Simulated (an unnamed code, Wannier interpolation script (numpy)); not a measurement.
# NaBi: Hall response under strain, part 2 of 2

How sensitive is the Hall response of NaBi to the lattice?

unnamed code; PBE, plane waves, spinors with spin–orbit coupling; Wannier interpolation.

So far. Step 6 (Wannier functions): The run wrote the overlaps, projections and energies for the next step. Step 8 (Self-consistent run, the unnamed code): The run, held to time reversal, converged; its Fermi energy lies at 7.94 eV on this program's zero.

## (9) The Wannier set

Level of this step: PBE plane-wave DFT on spinors with spin-orbit coupling, PAW potentials; Wannier functions (unnamed code).

The Wannier step is made anew for this run.

Trial orbitals: Na 3s, Na 3p, Bi 6s and Bi 6p (16 spinor functions). The windows are counted from the Fermi energy of the run before: outer to 26.8 eV above it, frozen to 3.0 eV.

Input file input.yaml:

```yaml
crystal:
  lattice:
    - [3.33907687, 0.0, 0.0]
    - [0.0, 3.33907687, 0.0]
    - [0.0, 0.0, 5.06182416]
  atoms:
    - { symbol: Na, position: [0.5, 0.5, 0.5] }
    - { symbol: Bi, position: [0.0, 0.0, 0.0] }
kpoints:
  mp_grid: { grid: [6, 6, 4] }
scf:
  occupations: { method: fermi_dirac, width: 0.05 }
  n_extra_bands: 12
  max_iter: 120
hamiltonian:
  xc: pbe
magnetization:
  noncollinear: true
  spin_orbit: true
checkpoint:
  read: ck
output:
  wannier:
    kmesh: [4, 4, 3]
    projections:
      - { species: Na, l: s, shell: 3 }
      - { species: Na, l: p, shell: 3 }
      - { species: Bi, l: s, shell: 6 }
      - { species: Bi, l: p, shell: 6 }
    seedname: w
    disentanglement:
      window: [-4.25, 34.78]
      frozen_window: [-4.25, 10.94]
      conv_tol: 1.0e-07
      mix: 1.0
    minimise: true
    conv_tol: 1.0e-05
    max_iter: 1500
    write_tb: true
```

Run with:

```sh
> dft run input.yaml --threads 2 --pin off --max-ram 5120MiB --backend cpu --events-out ev --progress --plain --runs-dir out
```

Numbers of over 12 decimals in the logs are rounded to 6 here.

The program printed:

```text
[...]
Crystal: 2 atoms, lattice volume = 56.436 Å³
Basis set: ecut = 420 eV, 1105 PW (Γ)
Bands: 36, of which v1, the nominal top of the filled ones, is band 24 counted from 1 (23 counted from 0)
Symmetry: 16 space group operations + 16 with time reversal
[...]
k-points: 30 of 144
Projection manifold: j_resolved (fully-relativistic pseudo-atomic orbitals)
[...]
WARN: <dir> 246 periodic images of 206 elements of H(R) lie 4.88e-4 to 1.95e-3 Å beyond their element's nearest image, near the 9.77e-4 Å window within which an element is shared among its images; whether they share it moves the interpolated H(k) by 2.5e-1 eV (Frobenius norm, root mean square over the Brillouin zone); at the model's own mesh points H(k) does not change
[key lines of the parts left out:]
SCF converged after 3 iterations
Magnetization: |M| = 0.0000 μB,  M = (+0.0000, +0.0000, +0.0000) μB
Free energy (F): -13925.441926 eV
Fermi energy:    7.939398 eV
```

Run time: 37 s. Hardware: 2 threads of Arm Neoverse V2, shared host; peak memory 0.59 GiB; 71 s of CPU time.

This step gave:

```
gauge-invariant spread                         : 25.26 Å²
total spread                                   : 33.48 Å²
line searches of the spread                    : 49
subspace iterations                            : 64
mean miss of frozen states between mesh points : 0.08049 eV
```

The run warns that some states missed the solver's threshold; the test on the path below shows whether that reached the model.

## (10) Interpolation on dense meshes

The script again builds its own model from the overlaps and sums it.

Input file berry.in:

```
seed = w
model = projections
fermi_energy = 7.93942
temperature = 100
threads = 2
electrons = 6
meshes = 28 28 21  60 60 45  92 92 69
reduce_mesh = true
outer_window = -4.25 34.61
frozen_window = -4.25 10.94
subspace_iterations = 15
spread_steps = 150
start = atomic
broadening = 0.05
bands_file = bands.tsv
path = 0 0 0  0 0.5 0  0.5 0.5 0  0 0 0  0 0 0.5  0 0.5 0.5
check_window = 1.5
```

Run with:

```sh
> python berry.py berry.in
```

The program printed:

```text
Wannier interpolation of Berry-phase quantities

 bands 80, functions 16, k-points 48 (4 4 3), neighbours 6
 states in the outer window: 48 to 60; frozen: 6 to 10
 subspace: Omega_I = 23.9994 A^2 after 15 iterations; least singular value of the projections 6.43e-02; spread descent 16 steps; share on the trial orbitals 0.9647
 total spread 37.7000 A^2
   n      centre (A)                     spread (A^2)
   1    1.6695    1.6695    2.5309     3.0204
   2    1.6695    1.6695    2.5309     3.0204
   3    1.6695    1.6695    2.5309     2.7012
   4    1.6695    1.6695    2.5309     2.7012
   5    1.6695    1.6695    2.5309     2.4888
   6    1.6695    1.6695    2.5309     2.4888
[...]
sums are averaged over 32 operations of the point group (16 with time reversal)
 Fermi level of the model for 6 electrons at 100 K: 7.8543 eV (-85 meV from the typed one)

 bands on the path within 1.5 eV of the Fermi level: miss against the run's own, r.m.s. 146.9 meV, largest 526 meV (298 levels)
 model ready after 4 s

 anomalous Hall conductivity at the Fermi level (S/cm)
   mesh            T = 0: yz          zx          xy    |  T: yz          zx          xy       seconds   points summed
   28   28   21          0.0         0.0         0.0  |         0.0         0.0         0.0       3.7     16464
   60   60   45          0.0         0.0         0.0  |         0.0         0.0         0.0       3.1     13824
   92   92   69          0.0         0.0         0.0  |         0.0         0.0         0.0       8.2     44928
 mesh 28 28 21: spin Hall z:xy x:yz y:zx      27.5     306.6     269.9; orbital     667.5    -363.4     545.1; Nernst   0.000   0.000   0.000
 mesh 60 60 45: spin Hall z:xy x:yz y:zx      24.6     304.6     269.2; orbital     649.2    -363.0     546.2; Nernst   0.000   0.000   0.000
 mesh 92 92 69: spin Hall z:xy x:yz y:zx      25.4     303.6     268.7; orbital     644.5    -364.4     544.0; Nernst   0.000   0.000   0.000
 largest part removed by the averaging on the shifted mesh 28 28 21 (noise of model and mesh): ahc 0, shc 1, ohc 9

 at the Fermi level, T = 100 K: states below 6.001, density of states 0.587 /eV a cell
[...]
plasma energies xx yy zz (eV):    7.135    7.135    2.803
[...]
spin Hall conductivity ((hbar/e) S/cm); rows current, columns field
   x         0.0        0.0        0.0
             0.0        0.0      303.6
             0.0     -268.7        0.0
   y         0.0        0.0     -303.6
             0.0        0.0        0.0
           268.7        0.0        0.0
   z         0.0       25.4        0.0
           -25.4        0.0        0.0
             0.0        0.0        0.0
 orbital (atom-centred) Hall conductivity ((hbar/e) S/cm); rows current, columns field
   x         0.0        0.0        0.0
             0.0        0.0     -364.4
             0.0     -544.0        0.0
   y         0.0        0.0      364.4
             0.0        0.0        0.0
           544.0        0.0        0.0
   z         0.0      644.5        0.0
          -644.5        0.0        0.0
             0.0        0.0        0.0
[...]
done after 19 s
```

The job ended after 19 s (2 threads; peak memory 0.19 GiB; 36 s of CPU time).

The model misses the run's bands near the Fermi energy by more than 50 meV r.m.s. or 400 meV, so its sums are not taken as properties.

Numbers from this step:

- least singular value of the projections: 0.06427
- miss along the path near the Fermi energy, r.m.s.: 0.1469 eV
- miss along the path near the Fermi energy, largest: 0.5260 eV

## (11) Outcome

| Quantity | Value |
| --- | --- |
| comparison | none obtained |

**Reading.** Fewer than two runs gave values that stand (unstrained: the model missed its limits, volume strain -0.060: the model missed its limits and axial strain +0.040: the model missed its limits), so the series gives no comparison.

[Logs and program files are shortened in this print: banners, set-up blocks, solver, clock and traceback lines can be left out without a mark of their own.]

[Logs are printed without paths, hosts, clocks, repeated set-up lines and the standing remarks that a program may print on its own settings, such as how far it seeks lower states.]

[Hosts, paths, dates, database ids (printed as entryN), source tags and the programs' standing remarks are cut or masked in the printed files.]

[Where a cell is said to come from a database of computed structures, the database is the Materials Project.]

[Lattice constants of own cells that a recipe calls measured were typed without a cited source.]
